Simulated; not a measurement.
# The vacancy V_Na (site 1) in Na3BrO (Pm-3m) at charge −1, part 2 of 2

How does the lattice of Na3BrO (Pm-3m) respond to V_Na (site 1) at charge −1, and which states lie at the filling edge? The model is a cell of 60 host atoms with 1 Na taken out.

Plane-wave PAW DFT, PBEsol; relaxation and single points of a defect supercell at fixed charge in a uniform background.

So far: Starting point; Relaxing the atoms, PBEsol.

### 3. Single point on the relaxed structure

Level of this step: plane-wave PAW DFT, PBEsol; single point of a charged defect supercell on the structure relaxed with PBEsol.

The relaxed structure is kept and the sampling changed to a 2×2×2 shifted mesh. This run also reports how far each state near the gap is spread.

The sampling is now a 2×2×2 shifted mesh.

The input, qm1.point/input.yaml:

```yaml
crystal:
  checkpoint: "../qm1.relax.run"
  host: checkpoint
total_charge: -1
basis:
  ecutwfc: 420
  xc_grid: 2
hamiltonian:
  xc: pbesol
kpoints:
  mp_grid: { grid: [2, 2, 2], shift: [0.5, 0.5, 0.5] }
scf:
  occupations: { method: fermi_dirac, width: 0.01 }
  max_iter: 100
output:
  forces: true
  eigenvalues: true
  charged_corrections:
    epsilon: 3.26
    static_epsilon: 9.4
    defect_position: [0.5, 0.5, 0.25]
  eigenstates: { localisation: true }
  populations: true
  band_densities: [{ bands: [v1, v1] }, { bands: [c1, c1] }]
  write_density: true
  write_potential: true
  volumetric_format: npy
checkpoint:
  read: "../qm1.relax.run"
  write: "../qm1.point.run"
  compress: false
  write_wavefunctions: false
  write_every: 100000
```

Launch:

```sh
> dft run input.yaml --threads 4 --pin off --max-ram 7536MiB --backend cpu --events-out ev --progress --plain --runs-dir out
```

Numbers of over 12 decimals in the logs are rounded to 6 here.

Output:

```text
[...]
crystal.checkpoint: the structure is that of <dir>, a `relax` run, at its step 5: its result, under pbesol at a charge of -1 e; 59 atoms read, 0 with a starting moment; crystal.structure_sha256 for this input is
[...]
Crystal: 59 atoms, lattice volume = 1124.429 Å³
Basis set: ecut = 420 eV, 22007 PW (Γ), exchange–correlation on 144×180×128 points (8 copies of the dense FFT grid, shifted against one another)
Bands: 295, of which v1, the nominal top of the filled ones, is band 236 counted from 1 (235 counted from 0)
Symmetry: 1 space group operations
[...]
k-points: 4 of 8 (time reversal used)
[...]
Stability of the state it starts from, as read at its close in the unpolarized treatment: not read negative (Ritz values of 1 − χ₀K, real part plus size of imaginary part, from 1.0 to 1.3, by its mixing steps under no symmetry)
[...]
iter 1 solved again at ethr=3.69e-7 eV; its pass at ethr=3.10e-3 eV (dr2=1.74e-3 eV) is discarded
[...]
SCF iter   6: F=-91269.365023 eV  HF=-91269.365023 eV  |F-HF|=2.96e-8  |Δ(HF+E_count)|=   9.18e-9  Δρ=2.16e-6  dr2=4.59e-8  ethr=2.12e-11  ⟨swp⟩=13.2  Hψ=7707  notcnv=0
SCF 1 converged in 6 iterations: F = -91269.365023 eV  dr2 = 4.59e-8
[...]
SCF converged after 6 iterations
Free energy (F): -91269.365023 eV
[...]
Internal energy: -91269.365023 eV  (E = F + TS)
E sigma→0 (E₀):  -91269.365023 eV
Fermi energy:    4.901529 eV
[...]
--- Forces (eV/Å), atoms counted from 1 ---
  atom   1  Na     0.00074387     0.00103102     0.00051083
  atom   2  Na     0.00110656     0.00019331     0.00098076
  [... 1 atom left out ...]
  atom   4  Na     0.00847244    -0.00523111    -0.00007311
  atom   5  Na    -0.01001467    -0.00214938     0.00152449
  [... 3 atoms left out ...]
  atom   9  Na    -0.00607881     0.01026072    -0.00190963
  [... 5 atoms left out ...]
  atom  15  O     -0.00304787    -0.00264291     0.00158458
  [... 8 atoms left out ...]
  atom  24  Na    -0.00673580     0.00468559     0.00177681
  [... 9 atoms left out ...]
  atom  34  Na     0.01213595     0.00017150     0.00155190
  atom  35  Na    -0.00876730     0.00278174    -0.00298603
  [... 1 atom left out ...]
  atom  37  Na     0.00654759    -0.00671402    -0.00321013
  [... 5 atoms left out ...]
  atom  43  O      0.00363539     0.00221597    -0.00130745
  [... 8 atoms left out ...]
  atom  52  Na     0.00678531    -0.00650248     0.00251771
  [... 7 atoms left out ...]
  max |Σ_I F_I| component: 8.28e-5 eV/Å
--- Charged-cell corrections in eV (Makov–Payne, q = -1.000 e, ε = 3.260 of the electrons, 9.400 with the ions) ---
[...]
E_corr1          = +0.589695  (monopole, q²α_M/2εL)
  F Makov-Payne    = n/a  (the rows are of the electrons' constant alone; dft place-levels tells what screens the charge)
[...]
--- Band table (eV) ---
[...]
[... further k-points left out ...]
--- Löwdin populations: 59 sites ---
  site symbol       q [e]
     0     Na      8.3398
     1     Na      8.3400
  [... 1 atom left out ...]
     3     Na      8.3361
     4     Na      8.3360
  [... 3 atoms left out ...]
     8     Na      8.3373
  [... 5 atoms left out ...]
    14      O      7.2701
  [... 8 atoms left out ...]
    23     Na      8.3373
  [... 9 atoms left out ...]
    33     Na      8.3359
    34     Na      8.3361
  [... 1 atom left out ...]
    36     Na      8.3373
  [... 5 atoms left out ...]
    42      O      7.2701
  [... 8 atoms left out ...]
    51     Na      8.3373
  [... 7 atoms left out ...]
  spilling = 0.004616 (of n_electrons = 472.000000)
--- Band densities, each state counted as filled ---
  window                                       electrons  max residual (eV)  cut levels
  bands: [v1, v1]                               2.000000             1.0e-9           0
  bands: [c1, c1]                               2.000000             1.5e-4           0
```

Elapsed: 60 s, on 4 threads of Intel Xeon 6975P-C (Granite Rapids), shared host; peak memory 5.3 GiB; 3.8 min of CPU time.

Under PBEsol at a 2×2×2 shifted mesh the largest force component on this structure is 0.01 eV/Å.

States next to the filling edge at the first k-point, on the run's own zero (eigenstates.tsv). The participation number counts the atoms that a state is spread over, of 59; bands count from 0.

| spin | band | energy (eV) | occupation | participation | largest share on | share |
| --- | --- | --- | --- | --- | --- | --- |
| both | 230 | 3.547 | 2.00 | 3.5 | O43 | 0.38 |
| both | 231 | 3.568 | 2.00 | 3.3 | O43 | 0.42 |
| both | 232 | 3.574 | 2.00 | 3.6 | O15 | 0.39 |
| both | 233 | 3.594 | 2.00 | 3.5 | O15 | 0.39 |
| both | 234 | 3.736 | 2.00 | 3.1 | O43 | 0.40 |
| both | 235 | 3.827 | 2.00 | 2.9 | O15 | 0.42 |
| both | 236 | 6.177 | 0.00 | 57.0 | Na6 | 0.02 |
| both | 237 | 6.749 | 0.00 | 57.1 | Br39 | 0.02 |
| both | 238 | 7.168 | 0.00 | 55.8 | Br10 | 0.03 |
| both | 239 | 7.395 | 0.00 | 53.2 | Na8 | 0.03 |
| both | 240 | 7.821 | 0.00 | 54.8 | Na22 | 0.03 |

Under PBEsol at the first k-point of a 2×2×2 shifted mesh, the highest filled state is spread over 3 of 59 atoms, and the lowest empty one, 2.35 eV above it, is spread over 57 of 59 atoms.

Löwdin populations of the atoms near the centre, and their excess over far atoms of the same element, which can also hold differences between inequivalent host sites (the log counts sites from 0):

| atom | distance from the centre (Å) | electrons | excess |
| --- | --- | --- | --- |
| O43 | 2.46 | 7.270 | -0.007 |
| O15 | 2.47 | 7.270 | -0.007 |
| Na4 | 2.97 | 8.336 | -0.007 |
| Na35 | 2.97 | 8.336 | -0.007 |
| Na37 | 3.09 | 8.337 | -0.006 |
| Na9 | 3.09 | 8.337 | -0.006 |
| Na52 | 3.10 | 8.337 | -0.006 |
| Na24 | 3.10 | 8.337 | -0.006 |

Smooth density of the highest filled band in the ab plane at fractional z = 0.250, through the centre, with atoms of Na and O within 0.45 Å of it.

Ten steps, logarithmic in the rise over the least value, from '_' (0.0 Å⁻³) to '@' (1.0 Å⁻³), each cell a mean:
```
__________________________________________________________
__________________________________________________________
__________________________________________________________
__________________________________________________________
________________________________________________________..
....__________________________________________________..::
::..____________....____________________________________..
________....__::----::____________________________________
________::::::++####==----::..____________________________
__________::==##@@@@@@##==::..____________________________
________..::--====%%%%**--..______________________________
________________::====--..________....::::..______________
________________......__________..--==**++........________
______________________________..--++%%@@%%##++--..________
______________________________..--++####@@%%++--..________
______________________________........==**==--..::..______
..__________________________________..::::..______________
::..__________________________________________________..::
::::______________________________________________________
__________________________________________________________
__________________________________________________________
__________________________________________________________
__________________________________________________________
__________________________________________________________
```
Columns run along a (10.2 Å), rows up along b (12.8 Å). Atoms in or near the plane, at fractional coordinates: Na at (0.17, 0.16), Na at (0.50, 0.00), Na at (0.85, 0.34), Na at (0.19, 0.41), Na at (0.50, 0.26), Na at (0.83, 0.09), O at (0.01, 0.25), O at (0.33, 0.08), O at (0.68, 0.41), Na at (0.15, 0.66), Na at (0.83, 0.84), Na at (0.17, 0.91), Na at (0.50, 0.74), Na at (0.81, 0.59) and more.

Smooth density of the lowest empty band in the ab plane at fractional z = 0.250, through the centre, with atoms of Na and O within 0.45 Å of it.

Ten steps, logarithmic in the rise over the least value, from '_' (0.02 × 1e-2 Å⁻³) to '@' (2.46 × 1e-2 Å⁻³), each cell a mean:
```
++++++++==::....----====----==--....--++**==::--==++++++++
++++++--++**==--==++++++====--::::==%%@@@@**::--====++++++
====--::++==--==++++++++++====--::++%%%%##--....::--====++
::::....::--==++++++++++++====--::::--::::::..==**==::----
**++--::--==++++++==========--::..::----==--::--==::..::==
@@%%==::--==============--::++++::--==========----::::**@@
##++....::----====------..::====::======++++====--::--**%%
::....--++--..::::::::....__..--================--::::----
----::--==::__..==**##++::::------==========--::::..::----
====--::......++%%@@%%++::::----------====----++++::--====
========--::::++%%##++::::::--------------..::--::--======
========--::::::--::::::::----------::::::......--========
========--::..__::::------------::::::--++==::::----======
======--::++==::::------------::::::++%%@@##==..::--======
======::--++--::======--------::..--##@@%%**::__..::::--==
----::::..::--============----::..::==++--..__..==++::::--
++++--::--================--::..__..::::::--::::----....::
@@%%++::--======++++====----++==..--============--::..==%%
@@**--..::::--========--::--==----========++++====--::**%%
--::....==++--::----::::::::--====++++++++++++====::..::==
--==--::++==::..::==++==::::====++++++++++++++--::....::--
++++++==----::::##@@@@##--::--====++++++++==--==**==--==++
++++++++====::--##@@%%++....::----========--::====--==++++
++++++++++==::::----::::..--++++::------::::..::--++++++++
```
Columns run along a (10.2 Å), rows up along b (12.8 Å). Atoms in or near the plane, at fractional coordinates: Na at (0.17, 0.16), Na at (0.50, 0.00), Na at (0.85, 0.34), Na at (0.19, 0.41), Na at (0.50, 0.26), Na at (0.83, 0.09), O at (0.01, 0.25), O at (0.33, 0.08), O at (0.68, 0.41), Na at (0.15, 0.66), Na at (0.83, 0.84), Na at (0.17, 0.91), Na at (0.50, 0.74), Na at (0.81, 0.59) and more.

Valence density in the ab plane at fractional z = 0.250, through the centre, with atoms of Na and O within 0.45 Å of it. It is the smooth field of the valence electrons, not physical close to the nuclei.

Values in e/Å³, 13 rows by 16 columns, each cell a mean:
```
 0  0  4  4  0  0  0  3  3  0  3  2  0  0  0  0
 0  1  6  3  0  0  0  0  0  1  3  1  1  6  2  0
 2  0  0  0  0  0  0  1  3  0  0  0  2  6  1  1
 3  0  1  1  0  0  0  6  8  0  0  0  0  0  0  3
 0  2 11  2  1  2  1  0  0  0  0  0  1  2  0  0
 0  0  0  0  3  4  1  0  0  0  0  0  7  8  0  0
 0  0  0  1  0  0  0  0  0  0  0  1  0  0  0  0
 0  0  5 10  1  0  0  0  0  0  3  4  1  0  1  0
 0  0  1  0  0  0  0  0  0  0  1  1  1 10  5  0
 5  1  0  0  0  0  0  6 10  1  0  0  0  0  0  2
 1  1  8  5  0  0  0  1  0  0  0  0  0  0  0  1
 0  0  3  1  1  4  2  0  0  0  0  0  2 10  2  0
 0  0  0  0  1  2  1  3  7  1  0  0  1  3  0  0
```
Columns run along a (10.2 Å), rows up along b (12.8 Å). Atoms in or near the plane, at fractional coordinates: Na at (0.17, 0.16), Na at (0.50, 0.00), Na at (0.85, 0.34), Na at (0.19, 0.41), Na at (0.50, 0.26), Na at (0.83, 0.09), O at (0.01, 0.25), O at (0.33, 0.08), O at (0.68, 0.41), Na at (0.15, 0.66), Na at (0.83, 0.84), Na at (0.17, 0.91), Na at (0.50, 0.74), Na at (0.81, 0.59) and more.

From the caveats of place-levels on the PBEsol run of this state at a 2×2×2 shifted mesh, each cut to its opening words:

- charge −1: it parts from the run at its places by a charge that spreads by about 2.9 Å along one vector (1.7 Å or more is wide), by its potential at epsilon 3.26, taken [...]

### 4. Summary of results

```yaml
charge: −1
total_moment: none, the run has no spin polarisation
energy_gained_in_the_first_finished_relaxation_of_this_state_as_set_up: 0.85 eV, from the randomly displaced start
largest_displacement_from_the_ideal_sites: 0.27 Å
atoms_nearest_to_the_centre: O 2.46, O 2.47, Na 2.97, Na 2.97, Na 3.09, Na 3.09, Na 3.10, Na 3.10, Na 3.11, Na 3.11 Å
highest_filled_state_at_the_first_k_point: spread over 3 of 59 atoms
lowest_empty_state_at_the_first_k_point: 2.35 eV above it, spread over 57 of 59 atoms
```

What this shows: At charge −1 the cell relaxes by 0.85 eV from its start (a figure that depends in part on that start) in its first finished relaxation; after the last one (PBEsol) atoms stand up to 0.27 Å from the ideal sites; at the first k-point the highest filled state is spread over 3 of 59 atoms and the lowest empty one lies 2.35 eV above it. place-levels (PBEsol) holds charge −1 at 0 μB, and puts (0/−1) at 0.33 eV above the valence top, with a gap of 1.94 eV. The energy fell by 0.854 eV from the randomly displaced start; against the sites as typed, Na35 ends farthest off, by 0.27 Å, once the mean shift is taken out. Against a neutral run at the same places, place-levels reads the difference in charge as wide (2.94 Å where it is widest against the cell, wide from 1.67 Å); the carrier so read can be that of either run. Keep in mind: PBEsol makes the gap too small and tends to spread out bound carriers.

[Logs are printed without paths, hosts, clocks, repeated set-up lines and the standing remarks that a program may print on its own settings, such as how far it seeks lower states.]

[Hosts, paths, dates, database ids (printed as entryN), source tags and the programs' standing remarks are cut or masked in the printed files.]

[A defect's name tells the site on which it was built; relaxed atoms can leave that site.]

[For some hosts the program warned that the k-mesh of the response run may be too coarse for force constants and the static dielectric constant; such warnings are not shown here.]
